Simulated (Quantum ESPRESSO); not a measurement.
# Phonon transport in RbCl (Fm-3m) with pw.x and phono3py, part 4 of 5

How well does the lattice of RbCl conduct heat, and how do the transport settings change the answer?

Measurements to reproduce:
- thermal conductivity 2.8 W/m/K near room temperature (given in “Combining the AFLOW GIBBS and Elastic Libraries to efficiently and robustly screen thermo-mechanical properties of solids”, 2017, arXiv:1611.05714)

Quantum ESPRESSO 7.5; DFT PBE, scalar-relativistic, plane waves, GBRV ultrasoft pseudopotentials.

So far. Step 3 (Finding the static equilibrium): After the last step pw.x solved the final cell once more on a basis chosen for it, which moves the energy without moving the atoms. Step 4 (Self-consistent run): On a basis chosen for the relaxed cell the pressure is 0.0030 GPa, small enough for phonons. The relaxed cell has a = 6.696 Å (conventional setting).

The database entry behind the starting cell differs from later determinations by our own check (about 0.5 % short), so it need not match the best structure at ambient conditions.

**5. Born charges and dielectric tensor**

In a polar crystal the Born charges and ε∞ give the long-range dipole term that a finite supercell misses. They are those of this k-mesh and were not tested on a denser one; where the gap is small they converge slowly, and the LO modes with them.

Input file ph.in:

```
phonons
 &inputph
    prefix='x',
    outdir='./tmp',
    fildyn='x.dyn',
    tr2_ph=1.0d-18,
    epsil=.true.,
 /
0.000000000 0.000000000 0.000000000
```

Input file scf.in:

```
 &control
    calculation='scf',
    prefix='x',
    outdir='./tmp',
    pseudo_dir='./pseudo',
    tprnfor=.true.,
    tstress=.true.,
 /
 &system
    ibrav=0,
    nat=2,
    ntyp=2,
    ecutwfc=40.0,
    ecutrho=240.0,
    occupations='fixed',
    nbnd=10,
 /
 &electrons
    conv_thr=1.0d-12,
    mixing_beta=0.7,
    electron_maxstep=100,
 /
ATOMIC_SPECIES
 Rb     85.4678  Rb.upf
 Cl     35.4500  Cl.upf
CELL_PARAMETERS angstrom
     0.000000000    3.348148493    3.348148493
     3.348148493    0.000000000    3.348148493
     3.348148493    3.348148493    0.000000000
ATOMIC_POSITIONS crystal
 Rb     0.000000000   0.000000000   0.000000000
 Cl     0.500000000   0.500000000   0.500000000
K_POINTS automatic
 8 8 8 0 0 0
```

On the command line:

```console
OMP_NUM_THREADS=1 mpirun -n 8 ph.x -nk 8 -in ph.in > ph.out
```

Output:

```text
[banner, memory and clock lines left out]
Program PHONON v.7.5

     ./tmp/x.save/

     IMPORTANT: XC functional enforced from input :
     Exchange-correlation= PBE
                           (   1   4   3   4   0   0   0)
     Any further DFT definition will be discarded
     Please, verify this is what you really want

     G-vector sticks info

     negative rho (up, down):  8.756E-02 0.000E+00
     Reading collected, re-writing distributed wavefunctions in ./tmp/

     Number and degeneracy of irreps per q-point
       N         xq(1)         xq(2)         xq(3)   N irreps
       1   0.000000000   0.000000000   0.000000000       2
        3   3

     Calculation of q =    0.0000000   0.0000000   0.0000000

     phonons

     bravais-lattice index     =            0
     lattice parameter (alat)  =       8.9478  a.u.
     unit-cell volume          =     506.5715 (a.u.)^3
     number of atoms/cell      =            2
     number of atomic types    =            2
     kinetic-energy cut-off    =      40.0000  Ry
     charge density cut-off    =     240.0000  Ry
     convergence threshold     =      1.0E-18
     beta                      =       0.7000
     number of iterations used =            4
     Exchange-correlation= PBE
                           (   1   4   3   4   0   0   0)

     celldm(1)=    8.94785  celldm(2)=    0.00000  celldm(3)=    0.00000
     celldm(4)=    0.00000  celldm(5)=    0.00000  celldm(6)=    0.00000

     crystal axes: (cart. coord. in units of alat)
               a(1) = (  0.0000  0.7071  0.7071 )
               a(2) = (  0.7071  0.0000  0.7071 )
               a(3) = (  0.7071  0.7071  0.0000 )

     reciprocal axes: (cart. coord. in units 2 pi/alat)
               b(1) = ( -0.7071  0.7071  0.7071 )
               b(2) = (  0.7071 -0.7071  0.7071 )
               b(3) = (  0.7071  0.7071 -0.7071 )

     Atoms inside the unit cell:

     Cartesian axes

     site n.  atom      mass           positions (alat units)
        1  Rb     85.4678   tau(    1) = (    0.00000    0.00000    0.00000  )
        2  Cl     35.4500   tau(    2) = (    0.70711    0.70711    0.70711  )

     Computing dynamical matrix for
                    q = (   0.0000000   0.0000000   0.0000000 )

     49 Sym.Ops. (with q -> -q+G )

     G cutoff =  486.7306  (  31879 G-vectors)     FFT grid: ( 45, 45, 45)
     G cutoff =  324.4871  (  17261 G-vectors)  smooth grid: ( 40, 40, 40)
     number of k points=    29
                       cart. coord. in units 2pi/alat
        k(    1) = (   0.0000000   0.0000000   0.0000000), wk =   0.0039062
        k(    2) = (   0.0883883   0.0883883  -0.0883883), wk =   0.0312500
        k(    3) = (   0.1767767   0.1767767  -0.1767767), wk =   0.0312500
        k(    4) = (   0.2651650   0.2651650  -0.2651650), wk =   0.0312500
        k(    5) = (  -0.3535534  -0.3535534   0.3535534), wk =   0.0156250
        k(    6) = (   0.1767767   0.0000000   0.0000000), wk =   0.0234375
        k(    7) = (   0.2651650   0.0883883  -0.0883883), wk =   0.0937500
        k(    8) = (   0.3535534   0.1767767  -0.1767767), wk =   0.0937500
        k(    9) = (  -0.2651650  -0.4419417   0.4419417), wk =   0.0937500
        k(   10) = (  -0.1767767  -0.3535534   0.3535534), wk =   0.0937500
        k(   11) = (  -0.0883883  -0.2651650   0.2651650), wk =   0.0937500
        k(   12) = (   0.0000000  -0.1767767   0.1767767), wk =   0.0468750
        k(   13) = (   0.3535534   0.0000000   0.0000000), wk =   0.0234375
        k(   14) = (   0.4419417   0.0883883  -0.0883883), wk =   0.0937500
        k(   15) = (  -0.1767767  -0.5303301   0.5303301), wk =   0.0937500
        k(   16) = (  -0.0883883  -0.4419417   0.4419417), wk =   0.0937500
[...]
k(   22) = (   0.3535534   0.1767767   0.0000000), wk =   0.0937500
        k(   23) = (  -0.2651650  -0.4419417   0.6187184), wk =   0.1875000
        k(   24) = (  -0.1767767  -0.3535534   0.5303301), wk =   0.0937500
        k(   25) = (  -0.1767767  -0.5303301   0.7071068), wk =   0.0937500
        k(   26) = (  -0.0883883  -0.4419417   0.6187184), wk =   0.1875000
        k(   27) = (   0.0000000  -0.3535534   0.5303301), wk =   0.0937500
        k(   28) = (  -0.7071068   0.1767767  -0.0000000), wk =   0.0468750
        k(   29) = (  -0.7071068   0.3535534   0.0000000), wk =   0.0234375

     PseudoPot. # 1 for Rb read from file:
     ./pseudo/Rb.upf
     Pseudo is Ultrasoft + core correction, Zval =  9.0
     Using radial grid of  881 points,  6 beta functions with:
                l(1) =   0
                l(2) =   0
                l(3) =   1
                l(4) =   1
                l(5) =   2
                l(6) =   2
     Q(r) pseudized with  8 coefficients,  rinner =    1.900   1.900   1.900
                                                       1.900   1.900

     PseudoPot. # 2 for Cl read from file:
     ./pseudo/Cl.upf
     Pseudo is Ultrasoft + core correction, Zval =  7.0
     Using radial grid of  909 points,  6 beta functions with:
                l(1) =   0
                l(2) =   0
                l(3) =   1
                l(4) =   1
                l(5) =   2
                l(6) =   2
     Q(r) pseudized with  8 coefficients,  rinner =    1.300   1.300   1.300
                                                       1.300   1.300

     Mode symmetry, O_h (m-3m)  point group:

     Electric field:
     Dielectric constant
     Born effective charges as d Force / d E

     Atomic displacements:
     There are    2 irreducible representations

     Representation     1      3 modes -  To be done

     Representation     2      3 modes -  To be done

     Alpha used in Ewald sum =   2.4000

     negative rho (up, down):  8.756E-02 0.000E+00

     Electric Fields Calculation

      thresh= 1.000E-02 alpha_mix =  0.700 |ddv_scf|^2 =  1.109E-07

      thresh= 3.330E-05 alpha_mix =  0.700 |ddv_scf|^2 =  1.397E-08

      thresh= 1.182E-05 alpha_mix =  0.700 |ddv_scf|^2 =  1.134E-09

      thresh= 3.367E-06 alpha_mix =  0.700 |ddv_scf|^2 =  5.716E-11

      thresh= 7.560E-07 alpha_mix =  0.700 |ddv_scf|^2 =  3.427E-13

      thresh= 5.854E-08 alpha_mix =  0.700 |ddv_scf|^2 =  1.347E-15

      thresh= 3.670E-09 alpha_mix =  0.700 |ddv_scf|^2 =  1.332E-16

      thresh= 1.154E-09 alpha_mix =  0.700 |ddv_scf|^2 =  1.666E-19

     End of electric fields calculation

          Dielectric constant in cartesian axis

          (       2.281667392       0.000000000       0.000000000 )
          (       0.000000000       2.281667392       0.000000000 )
          (       0.000000000       0.000000000       2.281667392 )

          Effective charges (d Force / dE) in cartesian axis without acoustic sum rule applied (asr)

           atom    1  Rb    Mean Z*:        1.16576
      Ex  (        1.16576        0.00000        0.00000 )
      Ey  (        0.00000        1.16576        0.00000 )
      Ez  (        0.00000        0.00000        1.16576 )
           atom    2  Cl    Mean Z*:       -1.16658
      Ex  (       -1.16658        0.00000       -0.00000 )
      Ey  (        0.00000       -1.16658       -0.00000 )
      Ez  (       -0.00000       -0.00000       -1.16658 )

          Effective charges Sum: Mean:       -0.00082
             -0.00082        0.00000        0.00000
              0.00000       -0.00082       -0.00000
             -0.00000       -0.00000       -0.00082

          Effective charges (d Force / dE) in cartesian axis with asr applied:
           atom    1  Rb    Mean Z*:        1.16617
      E*x (        1.16617        0.00000        0.00000 )
      E*y (        0.00000        1.16617        0.00000 )
      E*z (        0.00000        0.00000        1.16617 )
           atom    2  Cl    Mean Z*:       -1.16617
      E*x (       -1.16617       -0.00000       -0.00000 )
      E*y (       -0.00000       -1.16617       -0.00000 )
      E*z (       -0.00000       -0.00000       -1.16617 )

     Representation #   1 modes #   1   2   3

     Self-consistent Calculation

      thresh= 1.000E-02 alpha_mix =  0.700 |ddv_scf|^2 =  2.134E-07

      thresh= 4.620E-05 alpha_mix =  0.700 |ddv_scf|^2 =  3.454E-08

      thresh= 1.859E-05 alpha_mix =  0.700 |ddv_scf|^2 =  2.195E-10

      thresh= 1.482E-06 alpha_mix =  0.700 |ddv_scf|^2 =  6.340E-12

      thresh= 2.518E-07 alpha_mix =  0.700 |ddv_scf|^2 =  3.205E-13

      thresh= 5.661E-08 alpha_mix =  0.700 |ddv_scf|^2 =  6.676E-16

      thresh= 2.584E-09 alpha_mix =  0.700 |ddv_scf|^2 =  6.171E-17

      thresh= 7.855E-10 alpha_mix =  0.700 |ddv_scf|^2 =  2.169E-19

     End of self-consistent calculation

     Convergence has been achieved

     Representation #   2 modes #   4   5   6

     Self-consistent Calculation

      thresh= 1.000E-02 alpha_mix =  0.700 |ddv_scf|^2 =  2.359E-07

      thresh= 4.857E-05 alpha_mix =  0.700 |ddv_scf|^2 =  2.206E-08

      thresh= 1.485E-05 alpha_mix =  0.700 |ddv_scf|^2 =  3.313E-10

      thresh= 1.820E-06 alpha_mix =  0.700 |ddv_scf|^2 =  1.515E-11

      thresh= 3.893E-07 alpha_mix =  0.700 |ddv_scf|^2 =  2.704E-13

      thresh= 5.200E-08 alpha_mix =  0.700 |ddv_scf|^2 =  7.298E-16

      thresh= 2.701E-09 alpha_mix =  0.700 |ddv_scf|^2 =  6.079E-17

      thresh= 7.797E-10 alpha_mix =  0.700 |ddv_scf|^2 =  2.581E-19

     End of self-consistent calculation

     Convergence has been achieved

     Number of q in the star =    1
     List of q in the star:
          1   0.000000000   0.000000000   0.000000000

          Dielectric constant in cartesian axis

          (       2.281667392       0.000000000       0.000000000 )
          (       0.000000000       2.281667392       0.000000000 )
          (       0.000000000       0.000000000       2.281667392 )

          Effective charges (d Force / dE) in cartesian axis without acoustic sum rule applied (asr)

           atom    1  Rb    Mean Z*:        1.16576
      Ex  (        1.16576        0.00000        0.00000 )
      Ey  (        0.00000        1.16576        0.00000 )
      Ez  (        0.00000        0.00000        1.16576 )
           atom    2  Cl    Mean Z*:       -1.16658
      Ex  (       -1.16658        0.00000       -0.00000 )
      Ey  (        0.00000       -1.16658       -0.00000 )
      Ez  (       -0.00000       -0.00000       -1.16658 )

          Effective charges Sum: Mean:       -0.00082
             -0.00082        0.00000        0.00000
              0.00000       -0.00082       -0.00000
             -0.00000       -0.00000       -0.00082

          Effective charges (d Force / dE) in cartesian axis with asr applied:
           atom    1  Rb    Mean Z*:        1.16617
      E*x (        1.16617        0.00000        0.00000 )
      E*y (        0.00000        1.16617        0.00000 )
      E*z (        0.00000        0.00000        1.16617 )
           atom    2  Cl    Mean Z*:       -1.16617
      E*x (       -1.16617       -0.00000       -0.00000 )
      E*y (       -0.00000       -1.16617       -0.00000 )
      E*z (       -0.00000       -0.00000       -1.16617 )

     Diagonalizing the dynamical matrix

     q = (    0.000000000   0.000000000   0.000000000 )

 **************************************************************************
     freq (    1) =       0.069122 [THz] =       2.305674 [cm-1]
     freq (    2) =       0.069122 [THz] =       2.305674 [cm-1]
     freq (    3) =       0.069122 [THz] =       2.305674 [cm-1]
     freq (    4) =       3.054619 [THz] =     101.891130 [cm-1]
     freq (    5) =       3.054619 [THz] =     101.891130 [cm-1]
     freq (    6) =       3.054619 [THz] =     101.891130 [cm-1]
 **************************************************************************

     Mode symmetry, O_h (m-3m)  point group:

     freq (   1-   3) =          2.3  [cm-1]   --> T_1u G_15  G_4- I
     freq (   4-   6) =        101.9  [cm-1]   --> T_1u G_15  G_4- I
```

It took 72 s on 8 MPI ranks of Arm Neoverse V1, shared host.

This step gave:

```yaml
gamma_frequencies: 2.31, 2.31, 2.31, 101.9, 101.9, 101.9 cm⁻¹ (negative: imaginary)
gamma_symmetry: T_1u G_15 G_4- I, T_1u G_15 G_4- I, T_1u G_15 G_4- I, T_1u G_15 G_4- I, T_1u G_15 G_4- I, T_1u G_15 G_4- I
```

ε∞:

```
2.28 0.00 0.00
0.00 2.28 0.00
0.00 0.00 2.28
```

Born charge (rows field, columns displacement), before the sum rule (e), principal values of the symmetric part by kind of site:

```tsv
atom	atoms with these values	low	middle	high	mean
Rb1	1	1.17	1.17	1.17	1.17
Cl2	1	-1.17	-1.17	-1.17	-1.17
```

In full for Cl2:

```
-1.17  0.00  0.00
 0.00 -1.17  0.00
 0.00  0.00 -1.17
```

The Born charges sum to zero within 8.2e-4 e; the rest is removed before use. Acoustic frequencies in this log differ from zero by the error of the sum rule, which ph.x does not impose.

(Continued in part 5 of 5.)

[Logs are printed without paths, hosts, clocks, repeated set-up lines and the standing remarks that a program may print on its own settings, such as how far it seeks lower states.]

[Hosts, paths, dates, database ids (printed as entryN), source tags and the programs' standing remarks are cut or masked in the printed files.]

[A step with changed settings may run another functional than the one named; its input shows which.]

[Of the runs on displaced cells, only some may be shown.]
